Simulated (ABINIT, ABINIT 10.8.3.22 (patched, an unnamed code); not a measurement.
**Ca2Pb (Fm-3m): changed settings of a GW run in ABINIT**

A base run on Ca2Pb (Fm-3m), then changed inputs.

Program: ABINIT 10.8.3.22 (patched build). Level of theory: LDA and many-body steps on it, plane waves. Results are calculated unless marked as measured.

**1. The structure**

The structure is cubic, space group Fm-3m (No. 225). Conventional cell: a = 7.603 Å, b = 7.603 Å, c = 7.603 Å, α = 90.00°, β = 90.00°, γ = 90.00°. Ca has 4 Pb at 3.29 Å nearest. Pb has 8 Ca at 3.29 Å nearest. Farther neighbours are not listed.

The cell and positions are those that the Materials Project relaxed with its own functionals (PBE, PBE+U or r2SCAN), kept fixed. Spin-orbit coupling is left out unless a step names it.

**2. Screening, 2×2×2 mesh, 89 bands, screening to 114.3 eV**

This step: ABINIT 10.8.3.22 (patched build); RPA screening on LDA, plane waves, norm-conserving pseudopotentials.

The RPA dielectric matrix is built and inverted for each q.

Input file run.abi:

```
acell 3*1.0 Angstrom
rprim 
  0.000000000000 3.801573480000 3.801573480000
  3.801573480000 0.000000000000 3.801573480000
  3.801573480000 3.801573480000 0.000000000000
ntypat 2
znucl 20 82
natom 3
typat 1 1 2
xred 
  0.750000000000 0.750000000000 0.750000000000
  0.250000000000 0.250000000000 0.250000000000
  0.000000000000 0.000000000000 0.000000000000
pp_dirpath "pseudos"
pseudos "Ca.upf, Pb.upf"
ecut 30
ngkpt 2 2 2
nshiftk 1
shiftk 0 0 0
kptopt 1
chksymbreak 0
istwfk *1
occopt 1
irdwfk 1
optdriver 3
nband 89
ecuteps 4.2
inclvkb 2
awtr 1
symchi 1
indata_prefix "in"
outdata_prefix "out"
tmpdata_prefix "tmp"
```

Command:

```console
$ abinit run.abi > log
```

Log:

```text
.Version 10.8.3.22 of ABINIT. v10.8.2 released Aug 2026.

 Symmetries : space group Fm -3 m (#225); Bravais cF (face-center cubic)
[... echo of the input left out ...]
== DATASET  1 ==================================================================
-   mpi_nproc: 1, omp_nthreads: -1 (-1 if OMP is not activated)

--- !DatasetInfo
iteration_state: {dtset: 1, }
dimensions: {natom: 3, nkpt: 3, mband: 89, nsppol: 1, nspinor: 1, nspden: 1, mpw: 5817, }
cutoff_energies: {ecut:  30.0, pawecutdg:  -1.0, }
electrons: {nelect:   3.40000000E+01, charge:   0.00000000E+00, occopt:   1.00000000E+00, tsmear:   1.00000000E-02, }

 SCREENING: Calculation of the susceptibility and dielectric matrices

 Based on a program developped by R.W. Godby, V. Olevano, G. Onida, and L. Reining.
 Incorporated in ABINIT by V. Olevano, G.-M. Rignanese, and M. Torrent.
.Using double precision arithmetic ; gwpc =  8

[... cell and pseudopotentials left out ...]
--------------------------------------------------------------------------------

 ==== K-mesh for the wavefunctions ====
 Number of points in the irreducible wedge :     3
[... list of points left out ...]
 Together with 48 symmetry operations and time-reversal symmetry
 yields     8 points in the full Brillouin Zone.

 ==== Q-mesh for the screening function ====
 Number of points in the irreducible wedge :     3
[... list of points left out ...]
 Together with 48 symmetry operations and time-reversal symmetry
 yields     8 points in the full Brillouin Zone.

 setmesh: FFT mesh size selected  =    36x   36x   36
          total number of points  =        46656

 vcoul_init : cutoff-mode = AUXILIARY_FUNCTION
 q-points for optical limit:   1
     1)      0.000010    0.000020    0.000030

- screening: taking advantage of time-reversal symmetry
- Maximum band index for partially occupied states nbvw = 17
- Remaining bands to be divided among processors   nbcw = 72
- Number of bands treated by each node ~72

 Number of electrons calculated from density =   34.0000; Expected =   34.0000
 average of density, n =  0.045852
 r_s =    1.7332
 omega_plasma =   20.6555 [eV]

 calculating chi0 at frequencies [eV] :
  1    0.000000E+00    0.000000E+00
  2    0.000000E+00    2.065555E+01

--------------------------------------------------------------------------------
  q-point number  1        q = ( 0.000000, 0.000000, 0.000000) [r.l.u.]
--------------------------------------------------------------------------------
[... chi0 elements left out ...]
 For q-point:  0.000010 0.000020 0.000030
  dielectric constant =  56.9014
  dielectric constant without local fields =  74.3444

  Average fulfillment of the sum rule on Im[epsilon] for q-point    1 :     57.24  [%]
[... wings left out ...]
  q-point number  2        q = ( 0.500000, 0.000000, 0.000000) [r.l.u.]
--------------------------------------------------------------------------------
[... chi0 elements left out ...]
  Average fulfillment of the sum rule on Im[epsilon] for q-point    2 :     65.66  [%]

 [... 1 further q-points ...]
```

Wall time 22 s (1 MPI rank of Arm Neoverse V1, shared host); peak memory 0.31 GiB.

This step gave:

```yaml
eps_infinity_with_local_fields_on_this_mesh_along_the_program_s_q_direction: 56.90
the_same_without_local_fields: 74.34
plasma_frequency: 20.66 eV
plane_waves_in_the_screening_matrix: 307
```

Local fields lower ε∞ by 23 %. On a Γ-centred mesh this coarse the value itself is usually too large, while a short band sum pulls it down.

**3. Base**

The self-energy is evaluated for the states that the input lists, and the levels follow from it, in one-shot runs by the linearised quasiparticle equation.

This step: G0W0 on LDA, plane waves, norm-conserving pseudopotentials.

Edit run.abi of step 2 so:

```diff
@@ -24,8 +24,19 @@
 irdwfk 1
-optdriver 3
+optdriver 4
 nband 89
+gwcalctyp 0
+ecutsigx 30
+symsigma 1
+nkptgw 3
+kptgw 
+  0.5000000000 0.0000000000 0.0000000000
+  0.5000000000 0.5000000000 0.0000000000
+  0.0000000000 0.0000000000 0.0000000000
+bdgw 
+  16 20
+  16 19
+  15 20
 ecuteps 4.2
-inclvkb 2
-awtr 1
-symchi 1
+irdscr 1
+ppmodel 1
 indata_prefix "in"
```

Command:

```console
$ abinit run.abi > log
```

Log:

```text
.Version 10.8.3.22 of ABINIT. v10.8.2 released Aug 2026.

 Symmetries : space group Fm -3 m (#225); Bravais cF (face-center cubic)
[... echo of the input left out ...]
== DATASET  1 ==================================================================
-   mpi_nproc: 1, omp_nthreads: -1 (-1 if OMP is not activated)

--- !DatasetInfo
iteration_state: {dtset: 1, }
dimensions: {natom: 3, nkpt: 3, mband: 89, nsppol: 1, nspinor: 1, nspden: 1, mpw: 5817, }
cutoff_energies: {ecut:  30.0, pawecutdg:  -1.0, }
electrons: {nelect:   3.40000000E+01, charge:   0.00000000E+00, occopt:   1.00000000E+00, tsmear:   1.00000000E-02, }

 SIGMA: Calculation of the GW corrections

 Based on a program developped by R.W. Godby, V. Olevano, G. Onida, and L. Reining.
 Incorporated in ABINIT by V. Olevano, G.-M. Rignanese, and M. Torrent.
.Using double precision arithmetic ; gwpc =  8

[... cell and pseudopotentials left out ...]
--------------------------------------------------------------------------------

 ==== K-mesh for the wavefunctions ====
 Number of points in the irreducible wedge :     3
[... list of points left out ...]
 Together with 48 symmetry operations and time-reversal symmetry
 yields     8 points in the full Brillouin Zone.

 ==== Q-mesh for screening function ====
 Number of points in the irreducible wedge :     3
[... list of points left out ...]
 Together with 48 symmetry operations and time-reversal symmetry
 yields     8 points in the full Brillouin Zone.

 vcoul_init : cutoff-mode = AUXILIARY_FUNCTION
 q-points for optical limit:   1
     1)      0.000010    0.000020    0.000030
 setmesh: FFT mesh size selected  =    50x   50x   50
          total number of points  =       125000

 Number of electrons calculated from density =   34.0000; Expected =   34.0000
 average of density, n =  0.045852
 r_s =    1.7332
 omega_plasma =   20.6555 [eV]

 === KS Band Gaps ===
  >>>> For spin  1
   Minimum direct gap =   0.7222 [eV], located at k-point      :   0.5000  0.5000  0.0000
   Fundamental gap    =   0.6721 [eV], Top of valence bands at :   0.5000  0.0000  0.0000
                                       Bottom of conduction at :   0.5000  0.5000  0.0000
 SIGMA fundamental parameters:
 PLASMON POLE MODEL  1
 number of plane-waves for SigmaX                 5817
 number of plane-waves for SigmaC and W            307
 number of plane-waves for wavefunctions          5817
 number of bands                                    89
 number of independent spin polarizations            1
 number of spinorial components                      1
 number of k-points in IBZ                           3
 number of q-points in IBZ                           3
 number of symmetry operations                      48
 number of k-points in BZ                            8
 number of q-points in BZ                            8
 number of frequencies for dSigma/dE                 9
 frequency step for dSigma/dE [eV]                0.25
 number of omega for Sigma on real axis              0
 max omega for Sigma on real axis  [eV]           0.00
 zcut for avoiding poles [eV]                     0.10

 EPSILON^-1 parameters (SCR file):
 dimension of the eps^-1 matrix on file            307
 dimension of the eps^-1 matrix used               307
 number of plane-waves for wavefunctions          5817
 number of bands                                    89
 number of q-points in IBZ                           3
 number of frequencies                               2
 number of real frequencies                          1
 number of imag frequencies                          1

 matrix elements of self-energy operator (all in [eV])

 Perturbative Calculation

--- !SelfEnergy_ee
iteration_state: {dtset: 1, }
kpoint     : [   0.500,    0.000,    0.000, ]
spin       : 1
KS_gap     :    2.080
QP_gap     :    2.738
Delta_QP_KS:    0.659
data: !SigmaeeData |
     Band     E0 <VxcDFT>   SigX SigC(E0)      Z dSigC/dE  Sig(E)    E-E0       E
       16   3.272 -10.570 -11.729   1.163   0.780  -0.282 -10.567   0.004   3.276
       17   3.272 -10.570 -11.729   1.163   0.780  -0.282 -10.567   0.004   3.276
       18   5.351  -9.165  -4.494  -3.819   0.778  -0.286  -8.503   0.662   6.014
       19   5.525 -10.666  -5.051  -4.209   0.762  -0.313  -9.595   1.071   6.596
       20   5.525 -10.666  -5.051  -4.209   0.762  -0.313  -9.595   1.071   6.596

--- !SelfEnergy_ee
iteration_state: {dtset: 1, }
kpoint     : [   0.500,    0.500,    0.000, ]
spin       : 1
KS_gap     :    0.722
QP_gap     :    1.502
Delta_QP_KS:    0.780
data: !SigmaeeData |
     Band     E0 <VxcDFT>   SigX SigC(E0)      Z dSigC/dE  Sig(E)    E-E0       E
       16   3.222  -9.967 -11.595   1.325   0.782  -0.278 -10.204  -0.238   2.984
[...]
--- !SelfEnergy_ee
iteration_state: {dtset: 1, }
kpoint     : [   0.000,    0.000,    0.000, ]
spin       : 1
KS_gap     :    1.100
QP_gap     :    1.473
Delta_QP_KS:    0.372
data: !SigmaeeData |
     Band     E0 <VxcDFT>   SigX SigC(E0)      Z dSigC/dE  Sig(E)    E-E0       E
[...]
18   4.156  -8.714  -4.718  -3.383   0.792  -0.263  -8.229   0.485   4.641
       19   5.088 -11.732  -5.682  -4.292   0.757  -0.321 -10.401   1.332   6.420
       20   5.088 -11.732  -5.682  -4.292   0.757  -0.321 -10.401   1.332   6.420

 New Fermi energy :        1.426165E-01 Ha ,    3.880793E+00 eV

 === QP Band Gaps ===
  >>>> For spin  1
   Minimum direct gap =   1.4728 [eV], located at k-point      :   0.0000  0.0000  0.0000
   Fundamental gap    =   1.2105 [eV], Top of valence bands at :   0.5000  0.0000  0.0000
                                       Bottom of conduction at :   0.5000  0.5000  0.0000

== END DATASET(S) ==============================================================
================================================================================

 -outvars: echo values of variables after computation  --------
           etotal      0.0000000000E+00
            nband          89
             nkpt           3
          spgroup         225
 [... the other variables as echoed above ...]

 Calculation completed.
```

Run time: 27 s. Hardware: 1 MPI rank; peak memory 0.34 GiB.

This step gave:

| Quantity | Value |
| --- | --- |
| G0W0 gap on the points computed | 1.21 eV |
| starting gap on the mesh | 0.6721 eV |
| k of the valence top | 0.5, 0, 0 |
| k of the conduction bottom | 0.5, 0.5, 0 |
| Z at the valence top | 0.78 |
| Z at the conduction bottom | 0.786 |
| least direct G0W0 gap on the computed points | 1.473 eV |

The gap on the mesh goes from 0.67 eV to 1.21 eV, a correction of +0.54 eV.

**4. Scissors in G**

Edit run.abi of step 3 so:

```diff
@@ -41,2 +41,3 @@
 ppmodel 1
+mbpt_sciss 0.5 eV
 indata_prefix "in"
```

Command:

```console
$ abinit run.abi > log
```

Log:

```text
.Version 10.8.3.22 of ABINIT. v10.8.2 released Aug 2026.

 Symmetries : space group Fm -3 m (#225); Bravais cF (face-center cubic)
[... echo of the input left out ...]
== DATASET  1 ==================================================================
-   mpi_nproc: 1, omp_nthreads: -1 (-1 if OMP is not activated)

--- !DatasetInfo
iteration_state: {dtset: 1, }
dimensions: {natom: 3, nkpt: 3, mband: 89, nsppol: 1, nspinor: 1, nspden: 1, mpw: 5817, }
cutoff_energies: {ecut:  30.0, pawecutdg:  -1.0, }
electrons: {nelect:   3.40000000E+01, charge:   0.00000000E+00, occopt:   1.00000000E+00, tsmear:   1.00000000E-02, }

 SIGMA: Calculation of the GW corrections

 Based on a program developped by R.W. Godby, V. Olevano, G. Onida, and L. Reining.
 Incorporated in ABINIT by V. Olevano, G.-M. Rignanese, and M. Torrent.
.Using double precision arithmetic ; gwpc =  8

[... cell and pseudopotentials left out ...]
--------------------------------------------------------------------------------

 ==== K-mesh for the wavefunctions ====
 Number of points in the irreducible wedge :     3
[... list of points left out ...]
 Together with 48 symmetry operations and time-reversal symmetry
 yields     8 points in the full Brillouin Zone.

 ==== Q-mesh for screening function ====
 Number of points in the irreducible wedge :     3
[... list of points left out ...]
 Together with 48 symmetry operations and time-reversal symmetry
 yields     8 points in the full Brillouin Zone.

 vcoul_init : cutoff-mode = AUXILIARY_FUNCTION
 q-points for optical limit:   1
     1)      0.000010    0.000020    0.000030
 setmesh: FFT mesh size selected  =    50x   50x   50
          total number of points  =       125000

 Number of electrons calculated from density =   34.0000; Expected =   34.0000
[...]
Perturbative Calculation

--- !SelfEnergy_ee
iteration_state: {dtset: 1, }
kpoint     : [   0.500,    0.000,    0.000, ]
spin       : 1
KS_gap     :    2.080
QP_gap     :    2.803
Delta_QP_KS:    0.724
data: !SigmaeeData |
     Band     E0 <VxcDFT>   SigX SigC(E0)      Z dSigC/dE  Sig(E)    E-E0       E
       16   3.272 -10.570 -11.729   1.207   0.782  -0.278 -10.533   0.038   3.310
       17   3.272 -10.570 -11.729   1.207   0.782  -0.278 -10.533   0.038   3.310
       18   5.351  -9.165  -4.494  -3.835   0.779  -0.284  -8.404   0.762   6.113
[...]
--- !SelfEnergy_ee
iteration_state: {dtset: 1, }
kpoint     : [   0.500,    0.500,    0.000, ]
spin       : 1
KS_gap     :    0.722
QP_gap     :    1.565
Delta_QP_KS:    0.843
data: !SigmaeeData |
     Band     E0 <VxcDFT>   SigX SigC(E0)      Z dSigC/dE  Sig(E)    E-E0       E
[...]
--- !SelfEnergy_ee
iteration_state: {dtset: 1, }
kpoint     : [   0.000,    0.000,    0.000, ]
spin       : 1
KS_gap     :    1.100
QP_gap     :    1.527
Delta_QP_KS:    0.426
data: !SigmaeeData |
     Band     E0 <VxcDFT>   SigX SigC(E0)      Z dSigC/dE  Sig(E)    E-E0       E
[...]
19   5.088 -11.732  -5.682  -4.305   0.758  -0.319 -10.288   1.444   6.532
       20   5.088 -11.732  -5.682  -4.305   0.758  -0.319 -10.288   1.444   6.532

 New Fermi energy :        1.449738E-01 Ha ,    3.944939E+00 eV

 === QP Band Gaps ===
  >>>> For spin  1
   Minimum direct gap =   1.5266 [eV], located at k-point      :   0.0000  0.0000  0.0000
   Fundamental gap    =   1.2705 [eV], Top of valence bands at :   0.5000  0.0000  0.0000
                                       Bottom of conduction at :   0.5000  0.5000  0.0000

== END DATASET(S) ==============================================================
================================================================================

 -outvars: echo values of variables after computation  --------
           etotal      0.0000000000E+00
            nband          89
             nkpt           3
          spgroup         225
 [... the other variables as echoed above ...]

 Calculation completed.
```

It took 27 s on 1 MPI rank; peak memory 0.34 GiB.

This step gave:

| Quantity | Value |
| --- | --- |
| G0W0 gap on the points computed | 1.27 eV |
| starting gap on the mesh | 0.6721 eV |
| k of the valence top | 0.5, 0, 0 |
| k of the conduction bottom | 0.5, 0.5, 0 |
| Z at the valence top | 0.782 |
| Z at the conduction bottom | 0.787 |
| least direct G0W0 gap on the computed points | 1.526 eV |

(Part 1 of 2 ends here.)

[Paths, hosts, dates, memory and timing lines, banners, echoed tables and standing remarks are left out of the program output.]

[Logs are printed without paths, hosts, clocks, repeated set-up lines and the standing remarks that a program may print on its own settings, such as how far it seeks lower states.]

[Runs of the session that timed out or met a known fault of the program may be left out.]

[Hosts, paths, dates, database ids (printed as entryN), source tags and the programs' standing remarks are cut or masked in the printed files.]

[G0W0 gaps are taken among the corrected bands and points alone; a level outside them can change the order at an edge.]

[Where the unnamed code stands beside ABINIT at settings called matched, ABINIT's density can come from a denser mesh and the files from another edition; pairs whose starting gaps differed by over 0.03 eV were left out, so agreement reads better than it is.]
